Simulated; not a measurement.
Entries from a set of simulations; values are calculated unless marked as measured.

```
Tc of TiB2 (P6/mmm) from its phonons
1.0
     3.03130    0.00000    0.00000
    -1.51565    2.62518    0.00000
     0.00000    0.00000    3.22574
Ti B
1 2
Direct
  0.00000 0.00000 0.00000
  0.33333 0.66667 0.50000
  0.66667 0.33333 0.50000
# method: DFT PBE, scalar-relativistic, plane waves, PAW; PAW set soft_1
# program: unnamed code
# settings of one run: cutoff 420 eV, 18×18×16 k-mesh, Methfessel-Paxton occupations, smearing width 0.2 eV, 30×30×24 scattering mesh, 6×6×4 q-mesh, PAW set soft 1
# cost: 7 runs, 5 min in all on 1 × NVIDIA GB200 with 16 threads of Arm Neoverse V2, shared host (the runs of this entry)
# notes: The program’s warnings: phonon interpolation lacks quadrupole term. The resistivity is not converged: the component that moves most changes by 11 % between the two finest meshes at 300 K. By the run’s own test λ is not converged in the fine mesh: it moves by 18 % between the two finest. The run’s transport test calls it not converged in the mesh; ρ(300 K) moves by 11 % in the component that moves most. μ* is a typed number, phonons are harmonic, and spin fluctuations are left out; with λ this near or under μ*(1 + 0.62 λ), the formulas give Tc only to its order of magnitude, or none.
# meshes: q 6×6×4, k 18×18×16, scattering 30×30×24
# coupling constant λ: 0.115
# log mean phonon energy ħω_log: 50.7 meV
```

```
Tc of Cr (Im-3m) from its phonons
1.0
    -1.42411    1.42411    1.42411
     1.42411   -1.42411    1.42411
     1.42411    1.42411   -1.42411
Cr
1
Direct
  0.00000 0.00000 0.00000
# method: DFT PBE, scalar-relativistic, plane waves, PAW; PAW set soft_1
# program: unnamed code
# settings of one run: cutoff 420 eV, 27×27×27 k-mesh, Methfessel-Paxton occupations, smearing width 0.2 eV, 48×48×48 scattering mesh, 9×9×9 q-mesh, PAW set soft 1
# cost: 8 runs, 15 min in all on 1 × NVIDIA GB200 with 16 threads of Arm Neoverse V2, shared host (the runs of this entry)
# notes: No spin polarisation, while the real metal orders magnetically. By the run’s own test λ is not converged in the fine mesh: it moves by 3 % between the two finest. The run’s transport test calls it not converged in the mesh. μ* is a typed number, phonons are harmonic, and spin fluctuations are left out; at μ* = 0.13 McMillan’s formula turns 1 % in λ into about 8.7 % in Tc.
# meshes: q 9×9×9, k 27×27×27, scattering 48×48×48
# coupling constant λ: 0.379
# log mean phonon energy ħω_log: 29.1 meV
# Allen–Dynes Tc at μ* = 0.1: 1.03 K
# Allen–Dynes Tc at μ* = 0.13: 0.398 K
# anisotropic Eliashberg Tc at μ* = 0.1: 1.06 K
# anisotropic Eliashberg Tc at μ* = 0.13: 0.426 K
```

```
Tc of Bi (R-3m) from its phonons
1.0
     2.29286    1.32378    4.04569
    -2.29286    1.32378    4.04569
     0.00000   -2.64756    4.04569
Bi
2
Direct
  0.23370 0.23370 0.23370
  0.76630 0.76630 0.76630
# method: DFT PBE, scalar-relativistic, plane waves, PAW; PAW set soft_1
# program: unnamed code
# settings of one run: cutoff 420 eV, 18×18×18 k-mesh, Methfessel-Paxton occupations, smearing width 0.2 eV, 30×30×30 scattering mesh, 6×6×6 q-mesh, PAW set soft 1
# cost: 8 runs, 9.9 min in all on 1 × NVIDIA GB200 with 16 threads of Arm Neoverse V2, shared host (the runs of this entry)
# notes: In doubt: the program doubts the meshes or the phonons of the coupling sums (in some of the runs), which bears on λ, Tc and transport values. The resistivity is not converged: the component that moves most changes by 31 % between the two finest meshes at 300 K. No spin–orbit coupling, which matters for Bi. Rows over the melting point describe no crystal. By the run’s own test λ is not converged in the fine mesh: it moves by 4 % between the two finest, and by up to 28 % in the other runs. The run’s transport test calls it not converged in the mesh; ρ(300 K) moves by 31 % in the component that moves most. [rest of the remark cut]
# meshes: q 6×6×6, k 18×18×18, scattering 30×30×30
# coupling constant λ: 0.123
# log mean phonon energy ħω_log: 4.95 meV
```

```
Cu3Au (Pm-3m): phonon-mediated transition temperature
1.0
     3.78274    0.00000    0.00000
     0.00000    3.78274    0.00000
     0.00000    0.00000    3.78274
Cu Au
3 1
Direct
  0.00000 0.50000 0.50000
  0.50000 0.00000 0.50000
  0.50000 0.50000 0.00000
  0.00000 0.00000 0.00000
# method: DFT PBE, scalar-relativistic, plane waves, PAW; PAW set soft_1
# program: unnamed code
# settings of one run: cutoff 420 eV, 12×12×12 k-mesh, Methfessel-Paxton occupations, smearing width 0.2 eV, 20×20×20 scattering mesh, 4×4×4 q-mesh, PAW set soft 1
# cost: 6 runs, 4.1 min in all on 1 × NVIDIA GB200 with 16 threads of Arm Neoverse V2, shared host (the runs of this entry)
# notes: The resistivity is not converged: the component that moves most changes by 56 % between the two finest meshes at 300 K. No spin–orbit coupling, which matters for Au. By the run’s own test λ is not converged in the fine mesh: it moves by 7 % between the two finest, and by up to 29 % in the other runs. The run’s transport test calls it not converged in the mesh; ρ(300 K) moves by 56 % in the component that moves most. μ* is a typed number, phonons are harmonic, and spin fluctuations are left out; with λ this near or under μ*(1 + 0.62 λ), the formulas give Tc only to its order of magnitude, or none.
# meshes: q 4×4×4, k 12×12×12, scattering 20×20×20
# coupling constant λ: 0.153
# log mean phonon energy ħω_log: 13.2 meV
```

```
Tc of ScAl3 (Pm-3m) from its phonons
1.0
     4.10636    0.00000    0.00000
     0.00000    4.10636    0.00000
     0.00000    0.00000    4.10636
Sc Al
1 3
Direct
  0.00000 0.00000 0.00000
  0.50000 0.00000 0.50000
  0.00000 0.50000 0.50000
  0.50000 0.50000 0.00000
# method: DFT PBE, scalar-relativistic, plane waves, PAW; PAW set soft_1
# program: unnamed code
# settings of one run: cutoff 420 eV, 12×12×12 k-mesh, Methfessel-Paxton occupations, smearing width 0.2 eV, 20×20×20 scattering mesh, 3×3×3 q-mesh, PAW set soft 1
# cost: 6 runs, 87 s in all on 1 × NVIDIA GB200 with 16 threads of Arm Neoverse V2, shared host (the runs of this entry)
# notes: By the run’s own test λ is not converged in the fine mesh: it moves by 6 % between the two finest, and by up to 10 % in the other runs. The run’s transport test calls it not converged in the mesh; ρ(300 K) moves by 8 % in the component that moves most. μ* is a typed number, phonons are harmonic, and spin fluctuations are left out; with λ this near or under μ*(1 + 0.62 λ), the formulas give Tc only to its order of magnitude, or none.
# meshes: q 3×3×3, k 12×12×12, scattering 20×20×20
# coupling constant λ: 0.207
# log mean phonon energy ħω_log: 28.1 meV
```

```
Tc of NbAs (I4_1md) from its phonons
1.0
    -1.73652    1.73652    5.87567
     1.73652   -1.73652    5.87567
     1.73652    1.73652   -5.87567
Nb As
2 2
Direct
  0.99890 0.99890 0.00000
  0.74890 0.24890 0.50000
  0.41710 0.41710 0.00000
  0.16710 0.66710 0.50000
# method: DFT PBE, scalar-relativistic, plane waves, PAW; PAW set soft_1
# program: unnamed code
# settings of one run: cutoff 420 eV, 20×20×20 k-mesh, Methfessel-Paxton occupations, smearing width 0.2 eV, 28×28×28 scattering mesh, 4×4×4 q-mesh, PAW set soft 1
# cost: 7 runs, 11 min in all on 1 × NVIDIA GB200 with 16 threads of Arm Neoverse V2, shared host (the runs of this entry)
# notes: The program’s warnings: phonon interpolation lacks quadrupole term. The crystal may be a metal at this level alone. The resistivity is not converged: the component that moves most changes by 10 % between the two finest meshes at 300 K. By the run’s own test λ is not converged in the fine mesh: it moves by 95 % between the two finest. The run’s transport test calls it not converged in the mesh; ρ(300 K) moves by 10 % in the component that moves most. μ* is a typed number, phonons are harmonic, and spin fluctuations are left out; with λ this near or under μ*(1 + 0.62 λ), the formulas give Tc only to its order of magnitude, or none.
# meshes: q 4×4×4, k 20×20×20, scattering 28×28×28
# coupling constant λ: 0.0252
# log mean phonon energy ħω_log: 22.1 meV
```

```
Tc of Y (P6_3/mmc) from its phonons
1.0
     3.65829    0.00000    0.00000
    -1.82914    3.16817    0.00000
     0.00000    0.00000    5.66837
Y
2
Direct
  0.33333 0.66667 0.25000
  0.66667 0.33333 0.75000
# method: DFT PBE, scalar-relativistic, plane waves, PAW; PAW set soft_1
# program: unnamed code
# settings of one run: cutoff 420 eV, 18×18×9 k-mesh, Methfessel-Paxton occupations, smearing width 0.2 eV, 36×36×20 scattering mesh, 6×6×3 q-mesh, PAW set soft 1
# cost: 8 runs, 6.9 min in all on 1 × NVIDIA GB200 with 16 threads of Arm Neoverse V2, shared host (the runs of this entry)
# notes: By the run’s own test λ is not converged in the fine mesh: it moves by 1 % between the two finest, and by up to 5 % in the other runs. The run’s transport test calls it not converged in the mesh. μ* is a typed number, phonons are harmonic, and spin fluctuations are left out; at μ* = 0.13 McMillan’s formula turns 1 % in λ into about 4.0 % in Tc.
# meshes: q 6×6×3, k 18×18×9, scattering 36×36×20
# coupling constant λ: 0.567
# log mean phonon energy ħω_log: 11.2 meV
# Allen–Dynes Tc at μ* = 0.1: 2.56 K
# Allen–Dynes Tc at μ* = 0.13: 1.73 K
# anisotropic Eliashberg Tc at μ* = 0.1: 2.57 K
# anisotropic Eliashberg Tc at μ* = 0.13: 1.72 K
```

```
Cs (Im-3m): phonon-mediated transition temperature
1.0
    -3.07955    3.07955    3.07955
     3.07955   -3.07955    3.07955
     3.07955    3.07955   -3.07955
Cs
1
Direct
  0.00000 0.00000 0.00000
# method: DFT PBE, scalar-relativistic, plane waves, PAW; PAW set soft_1
# program: unnamed code
# settings of one run: cutoff 420 eV, 12×12×12 k-mesh, Methfessel-Paxton occupations, smearing width 0.2 eV, 24×24×24 scattering mesh, 4×4×4 q-mesh, PAW set soft 1
# cost: 7 runs, 2.2 min in all on 1 × NVIDIA GB200 with 16 threads of Arm Neoverse V2, shared host (the runs of this entry)
# notes: Rows over the melting point describe no crystal. The run’s transport test calls it not converged in the mesh. μ* is a typed number, phonons are harmonic, and spin fluctuations are left out; with λ this near or under μ*(1 + 0.62 λ), the formulas give Tc only to its order of magnitude, or none.
# meshes: q 4×4×4, k 12×12×12, scattering 24×24×24
# coupling constant λ: 0.223
# log mean phonon energy ħω_log: 1.62 meV
```

```
YSn3 (Pm-3m): phonon-mediated transition temperature
1.0
     4.64941    0.00000    0.00000
     0.00000    4.64941    0.00000
     0.00000    0.00000    4.64941
Y Sn
1 3
Direct
  0.00000 0.00000 0.00000
  0.00000 0.50000 0.50000
  0.50000 0.00000 0.50000
  0.50000 0.50000 0.00000
# method: DFT PBEsol, scalar-relativistic, plane waves, PAW; PAW set soft_1
# program: unnamed code
# settings of one run: cutoff 420 eV, 12×12×12 k-mesh, Methfessel-Paxton occupations, smearing width 0.2 eV, 16×16×16 scattering mesh, 3×3×3 q-mesh, PAW set soft 1
# cost: 6 runs, 2 min in all on 1 × NVIDIA GB200 with 16 threads of Arm Neoverse V2, shared host (the runs of this entry)
# notes: The resistivity is not converged: the component that moves most changes by 11 % between the two finest meshes at 300 K. By the run’s own test λ is not converged in the fine mesh: it moves by 11 % between the two finest, and by up to 18 % in the other runs. The run’s transport test calls it not converged in the mesh; ρ(300 K) moves by 11 % in the component that moves most. μ* is a typed number, phonons are harmonic, and spin fluctuations are left out; at μ* = 0.13 McMillan’s formula turns 1 % in λ into about 1.6 % in Tc.
# meshes: q 3×3×3, k 12×12×12, scattering 16×16×16
# coupling constant λ: 1.05
# log mean phonon energy ħω_log: 7.33 meV
# Allen–Dynes Tc at μ* = 0.1: 6.84 K
# Allen–Dynes Tc at μ* = 0.13: 5.88 K
# anisotropic Eliashberg Tc at μ* = 0.1: 7.23 K
# anisotropic Eliashberg Tc at μ* = 0.13: 6.23 K
```

```
Tc of Li (Im-3m) from its phonons
1.0
    -1.71699    1.71699    1.71699
     1.71699   -1.71699    1.71699
     1.71699    1.71699   -1.71699
Li
1
Direct
  0.00000 0.00000 0.00000
# method: DFT PBE, scalar-relativistic, plane waves, PAW; PAW set soft_1
# program: unnamed code
# settings of one run: cutoff 420 eV, 24×24×24 k-mesh, Methfessel-Paxton occupations, smearing width 0.2 eV, 40×40×40 scattering mesh, 6×6×6 q-mesh, PAW set soft 1
# cost: 7 runs, 3.3 min in all on 1 × NVIDIA GB200 with 16 threads of Arm Neoverse V2, shared host (the runs of this entry)
# notes: In doubt: the program doubts the meshes or the phonons of the coupling sums (in some of the runs), which bears on λ, Tc and transport values. Rows over the melting point describe no crystal. By the run’s own test λ is not converged in the fine mesh: it moves by 1 % between the two finest, and by up to 13 % in the other runs. The run’s transport test calls it not converged in the mesh. μ* is a typed number, phonons are harmonic, and spin fluctuations are left out; at μ* = 0.13 McMillan’s formula turns 1 % in λ into about 5.8 % in Tc.
# meshes: q 6×6×6, k 24×24×24, scattering 40×40×40
# coupling constant λ: 0.462
# log mean phonon energy ħω_log: 15.2 meV
# Allen–Dynes Tc at μ* = 0.1: 1.57 K
# Allen–Dynes Tc at μ* = 0.13: 0.861 K
# anisotropic Eliashberg Tc at μ* = 0.1: 1.67 K
# anisotropic Eliashberg Tc at μ* = 0.13: 1.01 K
```

```
Ca (Fm-3m): phonon-mediated transition temperature
1.0
     0.00000    2.76205    2.76205
     2.76205    0.00000    2.76205
     2.76205    2.76205    0.00000
Ca
1
Direct
  0.00000 0.00000 0.00000
# method: DFT PBE, scalar-relativistic, plane waves, PAW; PAW set soft_1
# program: unnamed code
# settings of one run: cutoff 420 eV, 18×18×18 k-mesh, Methfessel-Paxton occupations, smearing width 0.2 eV, 32×32×32 scattering mesh, 6×6×6 q-mesh, PAW set soft 1
# cost: 7 runs, 2.3 min in all on 1 × NVIDIA GB200 with 16 threads of Arm Neoverse V2, shared host (the runs of this entry)
# notes: By the run’s own test λ is not converged in the fine mesh: it moves by 7 % between the two finest, and by up to 21 % in the other runs. The run’s transport test calls it not converged in the mesh; ρ(300 K) moves by 3 % in the component that moves most. μ* is a typed number, phonons are harmonic, and spin fluctuations are left out; with λ this near or under μ*(1 + 0.62 λ), the formulas give Tc only to its order of magnitude, or none.
# meshes: q 6×6×6, k 18×18×18, scattering 32×32×32
# coupling constant λ: 0.137
# log mean phonon energy ħω_log: 11.8 meV
```

```
Sb (R-3m): phonon-mediated transition temperature
1.0
     2.18897    1.26380    3.84438
    -2.18897    1.26380    3.84438
     0.00000   -2.52760    3.84438
Sb
2
Direct
  0.23253 0.23253 0.23253
  0.76747 0.76747 0.76747
# method: DFT PBE, scalar-relativistic, plane waves, PAW; PAW set soft_1
# program: unnamed code
# settings of one run: cutoff 420 eV, 18×18×18 k-mesh, Methfessel-Paxton occupations, smearing width 0.2 eV, 30×30×30 scattering mesh, 6×6×6 q-mesh, PAW set soft 1
# cost: 9 runs, 9.1 min in all on 1 × NVIDIA GB200 with 16 threads of Arm Neoverse V2, shared host (the runs of this entry)
# notes: In doubt: the program doubts the meshes or the phonons of the coupling sums (in some of the runs), which bears on λ, Tc and transport values. The resistivity is not converged: the component that moves most changes by 39 % between the two finest meshes at 300 K. By the run’s own test λ is not converged in the fine mesh: it moves by 7 % between the two finest. The run’s transport test calls it not converged in the mesh; ρ(300 K) moves by 39 % in the component that moves most. μ* is a typed number, phonons are harmonic, and spin fluctuations are left out; with λ this near or under μ*(1 + 0.62 λ), the formulas give Tc only to its order of magnitude, or none.
# meshes: q 6×6×6, k 18×18×18, scattering 30×30×30
# coupling constant λ: 0.110
# log mean phonon energy ħω_log: 7.75 meV
```

```
TePt (R-3m): Migdal–Eliashberg transition temperature
1.0
     1.98038    1.14337    6.62777
    -1.98038    1.14337    6.62777
     0.00000   -2.28674    6.62777
Te Pt
2 2
Direct
  0.59837 0.59837 0.59837
  0.40163 0.40163 0.40163
  0.86993 0.86993 0.86993
  0.13007 0.13007 0.13007
# method: DFT PBEsol, scalar-relativistic, plane waves, PAW; PAW set soft_1
# program: unnamed code
# settings of one run: cutoff 420 eV, 15×15×15 k-mesh, Methfessel-Paxton occupations, smearing width 0.2 eV, 24×24×24 scattering mesh, 3×3×3 q-mesh, PAW set soft 1
# cost: 7 runs, 11 min in all on 1 × NVIDIA GB200 with 16 threads of Arm Neoverse V2, shared host (the runs of this entry)
# notes: The program’s warnings: phonon interpolation lacks quadrupole term. No spin–orbit coupling, which matters for Pt. The run’s transport test calls it not converged in the mesh; ρ(300 K) moves by 2 % in the component that moves most. μ* is a typed number, phonons are harmonic, and spin fluctuations are left out; at μ* = 0.13 McMillan’s formula turns 1 % in λ into about 6.4 % in Tc.
# meshes: q 3×3×3, k 15×15×15, scattering 24×24×24
# coupling constant λ: 0.438
# log mean phonon energy ħω_log: 9.36 meV
# Allen–Dynes Tc at μ* = 0.1: 0.75 K
# Allen–Dynes Tc at μ* = 0.13: 0.381 K
# anisotropic Eliashberg Tc at μ* = 0.1: 0.655 K
# anisotropic Eliashberg Tc at μ* = 0.13: 0.326 K
```

```
Tc of AlCo (Pm-3m) from its phonons
1.0
     2.85145    0.00000    0.00000
     0.00000    2.85145    0.00000
     0.00000    0.00000    2.85145
Al Co
1 1
Direct
  0.00000 0.00000 0.00000
  0.50000 0.50000 0.50000
# method: DFT PBE, scalar-relativistic, plane waves, PAW; PAW set soft_1
# program: unnamed code
# settings of one run: cutoff 420 eV, 20×20×20 k-mesh, Methfessel-Paxton occupations, smearing width 0.2 eV, 24×24×24 scattering mesh, 4×4×4 q-mesh, PAW set soft 1
# cost: 6 runs, 86 s in all on 1 × NVIDIA GB200 with 16 threads of Arm Neoverse V2, shared host (the runs of this entry)
# notes: This run has no spin polarisation, although Co can carry a moment. The resistivity is not converged: the component that moves most changes by 41 % between the two finest meshes at 300 K. By the run’s own test λ is not converged in the fine mesh: it moves by 5 % between the two finest. The run’s transport test calls it not converged in the mesh; ρ(300 K) moves by 41 % in the component that moves most. μ* is a typed number, phonons are harmonic, and spin fluctuations are left out; with λ this near or under μ*(1 + 0.62 λ), the formulas give Tc only to its order of magnitude, or none.
# meshes: q 4×4×4, k 20×20×20, scattering 24×24×24
# coupling constant λ: 0.0662
# log mean phonon energy ħω_log: 24.8 meV
```

```
TePd (P6_3/mmc): Migdal–Eliashberg transition temperature
1.0
     4.15720    0.00000    0.00000
    -2.07860    3.60024    0.00000
     0.00000    0.00000    5.61184
Te Pd
2 2
Direct
  0.33333 0.66667 0.25000
  0.66667 0.33333 0.75000
  0.00000 0.00000 0.00000
  0.00000 0.00000 0.50000
# method: DFT PBEsol, scalar-relativistic, plane waves, PAW; PAW set soft_1
# program: unnamed code
# settings of one run: cutoff 420 eV, 15×15×10 k-mesh, Methfessel-Paxton occupations, smearing width 0.2 eV, 24×24×12 scattering mesh, 3×3×2 q-mesh, PAW set soft 1
# cost: 7 runs, 4.6 min in all on 1 × NVIDIA GB200 with 16 threads of Arm Neoverse V2, shared host (the runs of this entry)
# notes: The program’s warnings: phonon interpolation lacks quadrupole term. By the run’s own test λ is not converged in the fine mesh: it moves by 8 % between the two finest, and by up to 38 % in the other runs. The run’s transport test calls it not converged in the mesh; ρ(300 K) moves by 7 % in the component that moves most. μ* is a typed number, phonons are harmonic, and spin fluctuations are left out; at μ* = 0.13 McMillan’s formula turns 1 % in λ into about 3.6 % in Tc.
# meshes: q 3×3×2, k 15×15×10, scattering 24×24×12
# coupling constant λ: 0.610
# log mean phonon energy ħω_log: 9.68 meV
# Allen–Dynes Tc at μ* = 0.1: 2.79 K
# Allen–Dynes Tc at μ* = 0.13: 1.98 K
# anisotropic Eliashberg Tc at μ* = 0.1: 2.67 K
# anisotropic Eliashberg Tc at μ* = 0.13: 1.85 K
```

[Logs are printed without paths, hosts, clocks, repeated set-up lines and the standing remarks that a program may print on its own settings, such as how far it seeks lower states.]

[Hosts, paths, dates, database ids (printed as entryN), source tags and the programs' standing remarks are cut or masked in the printed files.]
